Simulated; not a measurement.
Planning a GW calculation on Ge2Sb2Te5 (P-3m1).

```xyz
9
Lattice="4.2941 0.0000 0.0000 -2.1470 3.7188 0.0000 0.0000 0.0000 17.1013" Properties=species:S:1:pos:R:3 pbc="T T T"
Ge    0.0000    2.4792   15.3417
Ge    2.1470    1.2396    1.7596
Sb    0.0000    0.0000   11.6278
Sb    0.0000    0.0000    5.4736
Te    0.0000    0.0000    0.0000
Te    2.1470    1.2396   13.6547
Te    0.0000    2.4792    3.4466
Te    0.0000    2.4792    9.9206
Te    2.1470    1.2396    7.1807
```

The cell and positions are those that the Materials Project relaxed with its own functionals (PBE, PBE+U or r2SCAN), kept fixed. Spin-orbit coupling is left out unless a run names it.

Runs so far (start PBE, PAW set soft_1 files, 6×6×1 mesh). Times are wall times on 1 × NVIDIA H100 80GB HBM3 (shared by 6 runs) with 2 threads of AMD EPYC 7R13 (Zen 3), shared host, good to a factor of about two.

```
bands summed  cutoff (eV)  gap on the mesh (eV)  time
         288           50                 0.239  20 s
         689          100                 0.333  40 s
```

Q: What should the next rung give, with 1208 bands and screening to 150 eV, and where is the limit?

The error falls about as one over the bands when the cutoff rises with them. A line through the two highest rungs given predicts 0.362 eV; the run gave 0.371 eV, close to it. The two highest rungs put the limit near 0.420 eV, the pair below near 0.401 eV; their difference is a rough measure of what is unsettled in bands and cutoff; the mesh is a separate error.

Gaps are over the mesh's points; an edge off the mesh would be missed. Limits: not at the basis limit; model gap, bands may invert with spin-orbit coupling; screening runs away on this mesh; no spin-orbit coupling; coarse k mesh.

[Paths, hosts, dates, memory and timing lines, banners, echoed tables and standing remarks are left out of the program output.]

[Logs are printed without paths, hosts, clocks, repeated set-up lines and the standing remarks that a program may print on its own settings, such as how far it seeks lower states.]

[Runs of the session that timed out or met a known fault of the program may be left out.]

[Cells called generated may have been cut or substituted from an entry of the Crystallography Open Database or the Materials Project.]

[Hosts, paths, dates, database ids (printed as entryN), source tags and the programs' standing remarks are cut or masked in the printed files.]
